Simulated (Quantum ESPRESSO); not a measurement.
# BP (F-43m): phonons against volume, part 4 of 9

Aim: how the vibrations of BP shift with volume, and the expansion that follows.

Experimental results on record:
- volume expansion coefficient 9.6 1e-6/K near room temperature (given in “Thermal expansion coefficients of high thermal conducting BAs and BP materials (three times its linear coefficient)”, 2019, arxiv:1906.04101)

Quantum ESPRESSO 7.5; DFT LDA, scalar-relativistic, plane waves, GBRV ultrasoft pseudopotentials.

So far. Step 3 (Relaxation): After the last step pw.x solved the final cell once more on a basis chosen for it, which moves the energy without moving the atoms. Step 4 (Ground state at this cell): On a basis chosen for the relaxed cell the pressure is -0.013 GPa, small enough for phonons.

## 5. Born charges and dielectric tensor

In a polar crystal the Born charges and ε∞ give the long-range dipole term that a finite supercell misses. They are those of this k-mesh and were not tested on a denser one; where the gap is small they converge slowly, and the LO modes with them.

ph.in

```
phonons
 &inputph
    prefix='x',
    outdir='./tmp',
    fildyn='x.dyn',
    tr2_ph=1.0d-18,
    epsil=.true.,
 /
0.000000000 0.000000000 0.000000000
```

scf.in

```
 &control
    calculation='scf',
    prefix='x',
    outdir='./tmp',
    pseudo_dir='./pseudo',
    tprnfor=.true.,
    tstress=.true.,
 /
 &system
    ibrav=0,
    nat=2,
    ntyp=2,
    ecutwfc=40.0,
    ecutrho=240.0,
    occupations='fixed',
    nbnd=6,
 /
 &electrons
    conv_thr=1.0d-12,
    mixing_beta=0.7,
    electron_maxstep=100,
 /
ATOMIC_SPECIES
 B      10.8100  B.upf
 P      30.9738  P.upf
CELL_PARAMETERS angstrom
     0.000000000    2.246629604    2.246629604
     2.246629604    0.000000000    2.246629604
     2.246629604    2.246629604    0.000000000
ATOMIC_POSITIONS crystal
 B      0.000000000   0.000000000   0.000000000
 P      0.250000000   0.250000000   0.250000000
K_POINTS automatic
 12 12 12 0 0 0
```

The run is started by

```
$ OMP_NUM_THREADS=1 mpirun -n 8 ph.x -nk 8 -in ph.in > ph.out
```

What it wrote:

```text
[banner, memory and clock lines left out]
Program PHONON v.7.5

     ./tmp/x.save/

     IMPORTANT: XC functional enforced from input :
     Exchange-correlation= PZ
                           (   1   1   0   0   0   0   0)
     Any further DFT definition will be discarded
     Please, verify this is what you really want

     G-vector sticks info

     Reading collected, re-writing distributed wavefunctions in ./tmp/

     Number and degeneracy of irreps per q-point
       N         xq(1)         xq(2)         xq(3)   N irreps
       1   0.000000000   0.000000000   0.000000000       2
        3   3

     Calculation of q =    0.0000000   0.0000000   0.0000000

     phonons

     bravais-lattice index     =            0
     lattice parameter (alat)  =       6.0041  a.u.
     unit-cell volume          =     153.0457 (a.u.)^3
     number of atoms/cell      =            2
     number of atomic types    =            2
     kinetic-energy cut-off    =      40.0000  Ry
     charge density cut-off    =     240.0000  Ry
     convergence threshold     =      1.0E-18
     beta                      =       0.7000
     number of iterations used =            4
     Exchange-correlation= PZ
                           (   1   1   0   0   0   0   0)

     celldm(1)=    6.00406  celldm(2)=    0.00000  celldm(3)=    0.00000
     celldm(4)=    0.00000  celldm(5)=    0.00000  celldm(6)=    0.00000

     crystal axes: (cart. coord. in units of alat)
               a(1) = (  0.0000  0.7071  0.7071 )
               a(2) = (  0.7071  0.0000  0.7071 )
               a(3) = (  0.7071  0.7071  0.0000 )

     reciprocal axes: (cart. coord. in units 2 pi/alat)
               b(1) = ( -0.7071  0.7071  0.7071 )
               b(2) = (  0.7071 -0.7071  0.7071 )
               b(3) = (  0.7071  0.7071 -0.7071 )

     Atoms inside the unit cell:

     Cartesian axes

     site n.  atom      mass           positions (alat units)
        1  B      10.8100   tau(    1) = (    0.00000    0.00000    0.00000  )
        2  P      30.9738   tau(    2) = (    0.35355    0.35355    0.35355  )

     Computing dynamical matrix for
                    q = (   0.0000000   0.0000000   0.0000000 )

     25 Sym.Ops. (with q -> -q+G )

     G cutoff =  219.1504  (   9577 G-vectors)     FFT grid: ( 30, 30, 30)
     G cutoff =  146.1002  (   5209 G-vectors)  smooth grid: ( 25, 25, 25)
     number of k points=    72
                       cart. coord. in units 2pi/alat
        k(    1) = (   0.0000000   0.0000000   0.0000000), wk =   0.0011574
        k(    2) = (   0.0589256   0.0589256  -0.0589256), wk =   0.0092593
        k(    3) = (   0.1178511   0.1178511  -0.1178511), wk =   0.0092593
        k(    4) = (   0.1767767   0.1767767  -0.1767767), wk =   0.0092593
        k(    5) = (   0.2357023   0.2357023  -0.2357023), wk =   0.0092593
        k(    6) = (   0.2946278   0.2946278  -0.2946278), wk =   0.0092593
        k(    7) = (  -0.3535534  -0.3535534   0.3535534), wk =   0.0046296
        k(    8) = (   0.1178511   0.0000000  -0.0000000), wk =   0.0069444
        k(    9) = (   0.1767767   0.0589256  -0.0589256), wk =   0.0277778
        k(   10) = (   0.2357023   0.1178511  -0.1178511), wk =   0.0277778
        k(   11) = (   0.2946278   0.1767767  -0.1767767), wk =   0.0277778
        k(   12) = (   0.3535534   0.2357023  -0.2357023), wk =   0.0277778
        k(   13) = (  -0.2946278  -0.4124790   0.4124790), wk =   0.0277778
        k(   14) = (  -0.2357023  -0.3535534   0.3535534), wk =   0.0277778
        k(   15) = (  -0.1767767  -0.2946278   0.2946278), wk =   0.0277778
        k(   16) = (  -0.1178511  -0.2357023   0.2357023), wk =   0.0277778
[...]
k(   65) = (  -0.2357023  -0.4714045   0.7071068), wk =   0.0277778
        k(   66) = (  -0.1767767  -0.4124790   0.6481812), wk =   0.0555556
        k(   67) = (  -0.1178511  -0.3535534   0.5892557), wk =   0.0277778
        k(   68) = (  -0.1178511  -0.4714045   0.7071068), wk =   0.0277778
        k(   69) = (  -0.0589256  -0.4124790   0.6481812), wk =   0.0555556
        k(   70) = (   0.0000000  -0.3535534   0.5892557), wk =   0.0277778
        k(   71) = (  -0.7071068   0.2357023   0.0000000), wk =   0.0138889
        k(   72) = (  -0.7071068   0.3535534   0.0000000), wk =   0.0069444

     PseudoPot. # 1 for B  read from file:
     ./pseudo/B.upf
     Pseudo is Ultrasoft + core correction, Zval =  3.0
     Using radial grid of  781 points,  4 beta functions with:
                l(1) =   0
                l(2) =   0
                l(3) =   1
                l(4) =   1
     Q(r) pseudized with  8 coefficients,  rinner =    1.100   1.100   1.100

     PseudoPot. # 2 for P  read from file:
     ./pseudo/P.upf
     Pseudo is Ultrasoft + core correction, Zval =  5.0
     Using radial grid of  903 points,  6 beta functions with:
                l(1) =   0
                l(2) =   0
                l(3) =   1
                l(4) =   1
                l(5) =   2
                l(6) =   2
     Q(r) pseudized with  8 coefficients,  rinner =    1.300   1.300   1.300
                                                       1.300   1.300

     Mode symmetry, T_d (-43m)  point group:

     Electric field:
     Dielectric constant
     Born effective charges as d Force / d E

     Atomic displacements:
     There are    2 irreducible representations

     Representation     1      3 modes -  To be done

     Representation     2      3 modes -  To be done

     Alpha used in Ewald sum =   2.5000

     Electric Fields Calculation

      thresh= 1.000E-02 alpha_mix =  0.700 |ddv_scf|^2 =  1.977E-07

      thresh= 4.446E-05 alpha_mix =  0.700 |ddv_scf|^2 =  3.173E-09

      thresh= 5.633E-06 alpha_mix =  0.700 |ddv_scf|^2 =  8.274E-11

      thresh= 9.096E-07 alpha_mix =  0.700 |ddv_scf|^2 =  2.687E-13

      thresh= 5.184E-08 alpha_mix =  0.700 |ddv_scf|^2 =  1.473E-14

      thresh= 1.214E-08 alpha_mix =  0.700 |ddv_scf|^2 =  4.484E-17

      thresh= 6.696E-10 alpha_mix =  0.700 |ddv_scf|^2 =  9.025E-19

     End of electric fields calculation

          Dielectric constant in cartesian axis

          (       9.213906728      -0.000000000       0.000000000 )
          (      -0.000000000       9.213906728       0.000000000 )
          (       0.000000000       0.000000000       9.213906728 )

          Effective charges (d Force / dE) in cartesian axis without acoustic sum rule applied (asr)

           atom    1  B     Mean Z*:       -0.62829
      Ex  (       -0.62829        0.00000        0.00000 )
      Ey  (        0.00000       -0.62829       -0.00000 )
      Ez  (        0.00000       -0.00000       -0.62829 )
           atom    2  P     Mean Z*:        0.62522
      Ex  (        0.62522        0.00000       -0.00000 )
      Ey  (        0.00000        0.62522       -0.00000 )
      Ez  (       -0.00000       -0.00000        0.62522 )

          Effective charges Sum: Mean:       -0.00306
             -0.00306        0.00000       -0.00000
              0.00000       -0.00306       -0.00000
             -0.00000       -0.00000       -0.00306

          Effective charges (d Force / dE) in cartesian axis with asr applied:
           atom    1  B     Mean Z*:       -0.62675
      E*x (       -0.62675        0.00000        0.00000 )
      E*y (        0.00000       -0.62675       -0.00000 )
      E*z (        0.00000       -0.00000       -0.62675 )
           atom    2  P     Mean Z*:        0.62675
      E*x (        0.62675       -0.00000       -0.00000 )
      E*y (       -0.00000        0.62675        0.00000 )
      E*z (       -0.00000        0.00000        0.62675 )

     Representation #   1 modes #   1   2   3

     Self-consistent Calculation

      thresh= 1.000E-02 alpha_mix =  0.700 |ddv_scf|^2 =  6.787E-08

      thresh= 2.605E-05 alpha_mix =  0.700 |ddv_scf|^2 =  2.529E-09

      thresh= 5.029E-06 alpha_mix =  0.700 |ddv_scf|^2 =  1.575E-10

      thresh= 1.255E-06 alpha_mix =  0.700 |ddv_scf|^2 =  2.420E-13

      thresh= 4.919E-08 alpha_mix =  0.700 |ddv_scf|^2 =  1.000E-14

      thresh= 1.000E-08 alpha_mix =  0.700 |ddv_scf|^2 =  3.237E-17

      thresh= 5.690E-10 alpha_mix =  0.700 |ddv_scf|^2 =  1.302E-18

      thresh= 1.141E-10 alpha_mix =  0.700 |ddv_scf|^2 =  1.233E-20

     End of self-consistent calculation

     Convergence has been achieved

     Representation #   2 modes #   4   5   6

     Self-consistent Calculation

      thresh= 1.000E-02 alpha_mix =  0.700 |ddv_scf|^2 =  7.450E-08

      thresh= 2.730E-05 alpha_mix =  0.700 |ddv_scf|^2 =  1.232E-09

      thresh= 3.510E-06 alpha_mix =  0.700 |ddv_scf|^2 =  9.464E-11

      thresh= 9.728E-07 alpha_mix =  0.700 |ddv_scf|^2 =  1.317E-13

      thresh= 3.629E-08 alpha_mix =  0.700 |ddv_scf|^2 =  4.195E-15

      thresh= 6.477E-09 alpha_mix =  0.700 |ddv_scf|^2 =  1.764E-17

      thresh= 4.201E-10 alpha_mix =  0.700 |ddv_scf|^2 =  8.445E-19

     End of self-consistent calculation

     Convergence has been achieved

     Number of q in the star =    1
     List of q in the star:
          1   0.000000000   0.000000000   0.000000000

          Dielectric constant in cartesian axis

          (       9.213906728      -0.000000000       0.000000000 )
          (      -0.000000000       9.213906728       0.000000000 )
          (       0.000000000       0.000000000       9.213906728 )

          Effective charges (d Force / dE) in cartesian axis without acoustic sum rule applied (asr)

           atom    1  B     Mean Z*:       -0.62829
      Ex  (       -0.62829        0.00000        0.00000 )
      Ey  (        0.00000       -0.62829       -0.00000 )
      Ez  (        0.00000       -0.00000       -0.62829 )
           atom    2  P     Mean Z*:        0.62522
      Ex  (        0.62522        0.00000       -0.00000 )
      Ey  (        0.00000        0.62522       -0.00000 )
      Ez  (       -0.00000       -0.00000        0.62522 )

          Effective charges Sum: Mean:       -0.00306
             -0.00306        0.00000       -0.00000
              0.00000       -0.00306       -0.00000
             -0.00000       -0.00000       -0.00306

          Effective charges (d Force / dE) in cartesian axis with asr applied:
           atom    1  B     Mean Z*:       -0.62675
      E*x (       -0.62675        0.00000        0.00000 )
      E*y (        0.00000       -0.62675       -0.00000 )
      E*z (        0.00000       -0.00000       -0.62675 )
           atom    2  P     Mean Z*:        0.62675
      E*x (        0.62675       -0.00000       -0.00000 )
      E*y (       -0.00000        0.62675        0.00000 )
      E*z (       -0.00000        0.00000        0.62675 )

     Diagonalizing the dynamical matrix

     q = (    0.000000000   0.000000000   0.000000000 )

 **************************************************************************
     freq (    1) =      -0.156058 [THz] =      -5.205522 [cm-1]
     freq (    2) =      -0.156058 [THz] =      -5.205522 [cm-1]
     freq (    3) =      -0.156058 [THz] =      -5.205522 [cm-1]
     freq (    4) =      24.595506 [THz] =     820.417765 [cm-1]
     freq (    5) =      24.595506 [THz] =     820.417765 [cm-1]
     freq (    6) =      24.595506 [THz] =     820.417765 [cm-1]
 **************************************************************************

     Mode symmetry, T_d (-43m)  point group:

     freq (   1-   3) =         -5.2  [cm-1]   --> T_2  G_15 P_4   I+R
     freq (   4-   6) =        820.4  [cm-1]   --> T_2  G_15 P_4   I+R
```

Run time: 9.6 s. Hardware: 8 MPI ranks of Intel Xeon 6975P-C (Granite Rapids), shared host.

This step gave:

| Property | Result |
| --- | --- |
| Γ frequencies | -5.21, -5.21, -5.21, 820.4, 820.4, 820.4 cm⁻¹ (negative: imaginary) |
| Γ symmetry | T_2 G_15 P_4 I+R, T_2 G_15 P_4 I+R, T_2 G_15 P_4 I+R, T_2 G_15 P_4 I+R, T_2 G_15 P_4 I+R, T_2 G_15 P_4 I+R |

ε∞:

```
9.21 0.00 0.00
0.00 9.21 0.00
0.00 0.00 9.21
```

Born charge (rows field, columns displacement), before the sum rule (e), principal values of the symmetric part by kind of site:

```
atom  atoms with these values      low   middle     high     mean
  B1                        1  -0.6283  -0.6283  -0.6283  -0.6283
  P2                        1   0.6252   0.6252   0.6252   0.6252
```

In full for B1:

```
-0.6283  0.0000  0.0000
 0.0000 -0.6283  0.0000
 0.0000  0.0000 -0.6283
```

The Born charges sum to zero within 0.0031 e; the rest is removed before use. Acoustic frequencies in this log differ from zero by the error of the sum rule, which ph.x does not impose.

(Continued in part 5 of 9.)

[Logs are printed without paths, hosts, clocks, repeated set-up lines and the standing remarks that a program may print on its own settings, such as how far it seeks lower states.]

[Hosts, paths, dates, database ids (printed as entryN), source tags and the programs' standing remarks are cut or masked in the printed files.]

[A step with changed settings may run another functional than the one named; its input shows which.]

[Of the runs on displaced cells, only some may be shown.]
